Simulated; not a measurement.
**Hf_i (6-fold void) in HfO2 (P2_1/c), charge +3**

One charge state (+3) of a self-interstitial in HfO2 (P2_1/c), run in a cell of 96 host atoms with 1 Hf put in.

Program: an electronic-structure code. Level of theory: plane-wave PAW DFT, r2SCAN; relaxation and single points of a defect supercell at fixed charge in a uniform background. Results are calculated unless marked as measured.

## (1) The structure

The cell holds 97 atoms: 33 Hf and 64 O. Its edges and angles: a = 10.229 Å, b = 10.363 Å, c = 10.593 Å, α = 90.0°, β = 99.5°, γ = 90.0°. It derives from HfO2 (space group P2_1/c). Nearest the centre at fractional (0.435, 0.235, 0.483): Hf97 at 0.00 Å, O11 at 2.00 Å, Hf15 at 2.02 Å, O19 at 2.02 Å, O60 at 2.04 Å, O22 at 2.13 Å, O69 at 2.21 Å, O5 at 2.58 Å. The cell carries charge +3.

Known beforehand: the electronic dielectric constant, principal values (4.68, 5.06, 5.10), and the static one, principal values (15.30, 19.46, 21.76), computed on the host (DFPT, PBEsol, on the r2SCAN cell), and a cell off the functional's own equilibrium shifts the ionic part.

The cell's shortest repeat is 10.2 Å.

The run is spin-polarised, with the moment locked to 1 μB.

## (2) Relaxing the atoms, r2SCAN

Each atom starts 0.05 Å or so off its site in a random direction. Forces are taken at one point at (¼, ¼, ¼). The cell holds 3 electrons fewer than the neutral one, with a uniform background that keeps it neutral on the whole. The electron count is odd, so at least one spin is unpaired; this run locks the moment at 1 μB.

File qp3_M1.relax/input.yaml:

```yaml
crystal:
  lattice:
    - [5.11472524, 0.0, 0.00439096]
    - [0.0, 5.18131434, 0.0]
    - [-0.8752188, 0.0, 5.22383757]
  atoms:
    - { symbol: Hf, position: [0.27617734, 0.45817284, 0.70826142] }
    - { symbol: Hf, position: [0.72382266, 0.95817284, 0.79173858] }
    - { symbol: Hf, position: [0.72382266, 0.54182716, 0.29173858] }
    - { symbol: Hf, position: [0.27617734, 0.04182716, 0.20826142] }
    - { symbol: O, position: [0.44799697, 0.74237157, 0.97842192] }
    - { symbol: O, position: [0.55200303, 0.24237157, 0.52157808] }
    - { symbol: O, position: [0.55200303, 0.25762843, 0.02157808] }
    - { symbol: O, position: [0.44799697, 0.75762843, 0.47842192] }
    - { symbol: O, position: [0.06994267, 0.33347536, 0.34426322] }
    - { symbol: O, position: [0.93005733, 0.83347536, 0.15573678] }
    - { symbol: O, position: [0.93005733, 0.66652464, 0.65573678] }
    - { symbol: O, position: [0.06994267, 0.16652464, 0.84426322] }
  supercell: [2, 2, 2]
  defects:
    - { interstitial: { symbol: Hf, position: [0.434648, 0.235182, 0.483403] } }
total_charge: 3
basis:
  ecutwfc: 500
  xc_grid: 2
hamiltonian:
  xc: r2scan
  pseudopotentials: { kind: paw, paw: { folder: soft_1 } }
kpoints:
  mp_grid: { grid: [1, 1, 1], shift: [0.25, 0.25, 0.25] }
magnetization:
  spin_polarized: true
  initial_magnetization: 1
  spin_locking: { lock_magnetization: hard }
scf:
  occupations: { method: fixed }
  max_iter: 100
output:
  forces: true
  charged_corrections:
    epsilon: [[5.04, 0.0, 0.14], [0.0, 5.06, 0.0], [0.14, 0.0, 4.74]]
    static_epsilon: [[21.35, 0.0, 1.58], [0.0, 19.46, 0.0], [1.58, 0.0, 15.71]]
relax:
  f_tol: 0.02
  max_steps: 80
  random_displacement: { amplitude: 0.05, seed: 8993 }
checkpoint:
  write: "../qp3_M1.relax.run"
  compress: false
  write_wavefunctions: true
  write_every: 100000
```

The run is started by

```bash
$ dft run input.yaml --threads 32 --pin off --max-ram 56524MiB --backend cuda --events-out ev --progress --plain --runs-dir out --max-vram 78GiB
```

What it wrote:

```text
Warning: This run holds its total moment fixed (magnetization.spin_locking.lock_magnetization: hard) and mixes its density by anderson or broyden (scf.mixing.algorithm, typed or taken by auto). Slabs  [...]
Engine: dft, aarch64-unknown-linux-gnu
[...]
Pseudopotential: Hf, paw, valence charge 26, recommended cutoff 500 eV (meta_gga), soft_1/Hf.paw
Pseudopotential: O, paw, valence charge 6, recommended cutoff 500 eV (meta_gga), soft_1/O.paw
Functional definition: r2SCAN
[...]
Crystal: 97 atoms, lattice volume = 1107.655 Å³
Basis set: ecut = 500 eV, 28081 PW (Γ), exchange–correlation on 150×160×160 points (8 copies of the dense FFT grid, shifted against one another)
Bands: 744, of which v1, the nominal top of the filled ones, is band 620 counted from 1 (619 counted from 0)
[...]
spin=Collinear: Resta preconditioning applied to the charge; magnetization (m = ρ↑ − ρ↓) channel mixes plain (no charge-response kernel on spin).
SCF iter   2: F=—  HF=-555842.691143 eV  |F-HF|=—  |Δ(HF+E_count)|=    3.05e1  Δρ=3.57e-2 (↑3.52e-2 ↓3.57e-2)  dr2=5.18e1  dr2_τ=2.40e0  dr2_m=1.50e-1  M=1.000 μB ∫|m|=1.252 μB  β_m=1.20  ethr=3.10e-3 [...]
[...]
SCF iter  15: F=-555835.806873 eV  HF=-555835.806868 eV  |F-HF|=4.62e-6  |Δ(HF+E_count)|=   1.66e-5  Δρ=7.79e-6 (↑7.36e-6 ↓7.79e-6)  dr2=1.47e-6  dr2_τ=4.06e-8  dr2_m=2.12e-8  M=1.000 μB ∫|m|=1.098 μB [...]
SCF 1 converged in 15 iterations: F = -555835.806873 eV  dr2 = 1.47e-6
[...]
relax step   1: F+E_penalty+E_count = -555835.80687311 eV  Δ(F+E_penalty+E_count) = +0.000e0 eV  max|allowed force component| = 2.033e1 eV/Å  Δτ_max = 0.0000 Å  (15 SCF iters, dr2 threshold 1.00e-5 eV [...]
[...]
relax step   8: F+E_penalty+E_count = -555847.76837075 eV  Δ(F+E_penalty+E_count) = -1.959e-4 eV  max|allowed force component| = 5.816e-3 eV/Å  Δτ_max = 0.0029 Å  (7 SCF iters, accepted)
[...]
SCF converged after 2 iterations
[...]
```

Run time: 18 s. Hardware: 1 × NVIDIA GB200 with 32 threads of Arm Neoverse V2, shared host; peak memory 4.1 GiB.

Relaxation path:

```tsv
step	energy less that of the first step (eV)	largest force component (eV/Å)
1	0.0000	20.3330
2	-7.6234	6.6061
3	-11.4893	1.2879
4	-11.9150	0.3010
5	-11.9447	0.2160
6	-11.9565	0.1198
7	-11.9613	0.0224
8	-11.9615	0.0058
```

The atoms that moved most (Å, from the sites as typed, ahead of the random displacement, the mean shift of all atoms taken out):

```tsv
atom	dx	dy	dz	length
Hf15	-0.254	0.005	0.396	0.471
O6	0.195	0.211	0.358	0.459
Hf49	0.279	0.007	-0.163	0.324
O20	-0.155	0.095	0.128	0.223
O19	0.019	-0.107	0.161	0.194
Hf2	-0.031	0.186	-0.030	0.191
O18	-0.105	0.007	0.156	0.189
O5	0.124	-0.127	0.033	0.180
```

The largest force component ends at 0.0058 eV/Å, within the tolerance of 0.02 eV/Å. The energy fell by 11.96 eV, counted from the randomly displaced start.

Neighbours of Hf97 at the end:

```tsv
atom	distance (Å)
O60	2.027
O11	2.039
O19	2.089
O22	2.113
O69	2.156
O6	2.320
O5	2.420
Hf15	2.572
```

## (3) Single point

The relaxed structure is kept and the sampling changed to a 2×2×2 shifted mesh. This run also reports how far each state near the gap is spread, and the spin density at the nuclei.

The sampling is now a 2×2×2 shifted mesh.

File qp3_M1.point/input.yaml:

```yaml
crystal:
  checkpoint: "../qp3_M1.relax.run"
  host: checkpoint
total_charge: 3
basis:
  ecutwfc: 500
  xc_grid: 2
hamiltonian:
  xc: r2scan
  pseudopotentials: { kind: paw, paw: { folder: soft_1 } }
kpoints:
  mp_grid: { grid: [2, 2, 2], shift: [0.5, 0.5, 0.5] }
magnetization:
  spin_polarized: true
  initial_magnetization: 1
  spin_locking: { lock_magnetization: hard }
scf:
  occupations: { method: fermi_dirac, width: 0.01 }
  max_iter: 100
output:
  forces: true
  eigenvalues: true
  charged_corrections:
    epsilon: [[5.04, 0.0, 0.14], [0.0, 5.06, 0.0], [0.14, 0.0, 4.74]]
    static_epsilon: [[21.35, 0.0, 1.58], [0.0, 19.46, 0.0], [1.58, 0.0, 15.71]]
    defect_position: [0.434648, 0.235182, 0.483403]
  eigenstates: { localisation: true }
  populations: true
  efg: {}
checkpoint:
  read: "../qp3_M1.relax.run"
  write: "../qp3_M1.point.run"
  compress: false
  write_wavefunctions: false
  write_every: 100000
```

What it wrote:

```text
[...]
crystal.checkpoint: the structure is that of <dir>, a `relax` run, at its step 8: its result, under r2scan at a charge of 3 e; 97 atoms read, 0 with a starting moment; crystal.structure_sha256 for thi [...]
Hf: output.efg is read without spin–orbit coupling, which moves field gradients at and beside such atoms by some per cent and up to a factor of two; PAW files take it under magnetization.noncollinear  [...]
[...]
Crystal: 97 atoms, lattice volume = 1107.655 Å³
Basis set: ecut = 500 eV, 28081 PW (Γ), exchange–correlation on 150×160×160 points (8 copies of the dense FFT grid, shifted against one another)
[...]
k-points: 4 of 8 (time reversal used)
[...]
SCF iter   1: F=—  HF=-555847.756886 eV  |F-HF|=—  |Δ(HF+E_count)|=         —  Δρ=2.30e-5 (↑2.30e-5 ↓1.95e-5)  dr2=1.25e-5  dr2_τ=2.39e-7  dr2_m=4.04e-7  M=1.000 μB ∫|m|=1.091 μB  β_m=1.20  ethr=3.24e [...]
[...]
SCF 1 converged in 5 iterations: F = -555847.764102 eV  dr2 = 4.19e-8
[...]
SCF converged after 5 iterations
[...]
--- Löwdin populations: 97 sites ---
[...]
spilling = 0.002623 (of n_electrons = 1239.000000)
[...]
```

The job ended after 16 s (1 × NVIDIA GB200 with 32 threads; peak memory 5.2 GiB; 4.3 min of CPU time).

Under r2SCAN at a 2×2×2 shifted mesh the largest force component on this structure is 0.01 eV/Å.

States next to the filling edge at the first k-point, on the run's own zero (eigenstates.tsv). The participation number counts the atoms that a state is spread over, of 97; bands count from 0.

```tsv
spin	band	energy (eV)	occupation	participation	largest share on	share
down	613	12.511	1.00	45.0	O34	0.05
down	614	12.564	1.00	38.0	O47	0.08
down	615	12.604	1.00	49.5	O48	0.05
down	616	12.645	1.00	34.6	O93	0.07
down	617	12.834	1.00	32.0	O96	0.06
down	618	12.855	1.00	34.1	O81	0.06
down	619	16.987	0.00	11.1	Hf97	0.23
down	620	17.327	0.00	11.8	Hf97	0.22
down	621	17.852	0.00	47.8	Hf49	0.07
down	622	17.914	0.00	60.0	Hf13	0.04
down	623	18.030	0.00	49.5	Hf2	0.06
up	614	12.561	1.00	37.8	O47	0.08
up	615	12.602	1.00	49.3	O48	0.05
up	616	12.642	1.00	35.1	O93	0.07
up	617	12.830	1.00	30.5	O96	0.06
up	618	12.851	1.00	34.3	O48	0.05
up	619	15.934	1.00	6.0	Hf97	0.30
up	620	17.154	0.00	11.0	Hf97	0.22
up	621	17.826	0.00	47.7	Hf49	0.07
up	622	17.880	0.00	53.5	Hf13	0.05
up	623	17.982	0.00	44.8	Hf2	0.07
up	624	18.049	0.00	53.4	Hf1	0.05
```

Under r2SCAN at the first k-point of a 2×2×2 shifted mesh, the highest filled state is spin up, spread over 6 of 97 atoms, and the lowest empty one, 1.05 eV above it, is spin down, spread over 11 of 97 atoms.

The largest moments in the atoms' spheres: Hf97 0.16, Hf15 0.13, O60 0.02, O11 0.02, O20 0.01, Hf2 0.01 μB.

Isotropic hyperfine couplings from the contact spin densities (Fermi contact term with core polarisation, no dipolar part), the largest:

```tsv
atom	isotope	distance from the centre (Å)	contact spin density (e/Å³)	A (MHz)
Hf97	177Hf	0.11	-0.716	-19.2
Hf15	177Hf	2.48	0.377	10.1
Hf2	177Hf	2.94	-0.288	-7.8
Hf64	177Hf	3.24	0.231	6.2
Hf14	177Hf	5.32	0.169	4.5
O60	17O	2.07	0.0365	-3.3
O20	17O	4.23	0.0336	-3.0
Hf26	177Hf	3.02	-0.100	-2.7
O11	17O	2.10	0.0286	-2.6
O23	17O	3.85	0.0285	-2.6
```

From the caveats of place-levels on the r2SCAN run of this state at a 2×2×2 shifted mesh, each cut to its opening words:

- charge +3 (1 μB): it parts from the run that its charge is read beside by 3 carriers, of which the mean alone is read, by the spins about the atoms: that is narrow, but one of [...]
- charge +3 (1 μB): its alignment with the host at atomic sites is doubtful: the mean over the far sites moves by +0.0581 eV from their farther parts to their nearer, more than [...]
- charge +3 (1 μB): its displacements don't fall off away from the defect: farther atoms stand 0.034 Å off the host's places
- charge +3 (1 μB): flagged: stability check not made

## (4) Outcome

| Quantity | Value |
| --- | --- |
| charge | +3 |
| total moment | 1.00 μB, locked in the input |
| energy gained in the first finished relaxation of this state as set up | 11.96 eV, from the start as set up |
| largest displacement from the places given at the start | 0.47 Å |
| neighbours of Hf97 | O 2.03, O 2.04, O 2.09, O 2.11, O 2.16, O 2.32 Å |
| correction by place-levels, image charge and alignment (r2SCAN) | 2.00 eV |
| highest filled state at the first k-point | spin up, spread over 6 of 97 atoms |
| lowest empty state at the first k-point | 1.05 eV above it, spin down, spread over 11 of 97 atoms |
| largest contact hyperfine coupling | -19.2 MHz (177Hf, Hf97) |

What this shows: At charge +3 the cell relaxes by 11.96 eV from its start (a figure that depends in part on that start) in its first finished relaxation; after the last one (r2SCAN) atoms stand up to 0.47 Å from the places given at the start; at the first k-point the highest filled state is spread over 6 of 97 atoms and the lowest empty one lies 1.05 eV above it. place-levels (r2SCAN) holds charge +3 at 1 μB, and puts (+4/+3) at 2.60 eV and (+3/+2) at 3.23 eV above the valence top, with a gap of 4.60 eV. The energy fell by 11.961 eV from the randomly displaced start; against the sites as typed, Hf15 ends farthest off, by 0.47 Å, once the mean shift is taken out. Against a neutral run at the same places, place-levels reads the difference in charge as narrow (1.68 Å where it is widest against the cell, wide from 1.81 Å); the carrier so read can be that of either run. What this leaves open: r2SCAN makes the gap too small and tends to spread out bound carriers; spin–orbit coupling, which can matter with heavy atoms, is left out.

[Logs are printed without paths, hosts, clocks, repeated set-up lines and the standing remarks that a program may print on its own settings, such as how far it seeks lower states.]

[Hosts, paths, dates, database ids (printed as entryN), source tags and the programs' standing remarks are cut or masked in the printed files.]

[A defect's name tells the site on which it was built; relaxed atoms can leave that site.]

[For some hosts the program warned that the k-mesh of the response run may be too coarse for force constants and the static dielectric constant; such warnings are not shown here.]
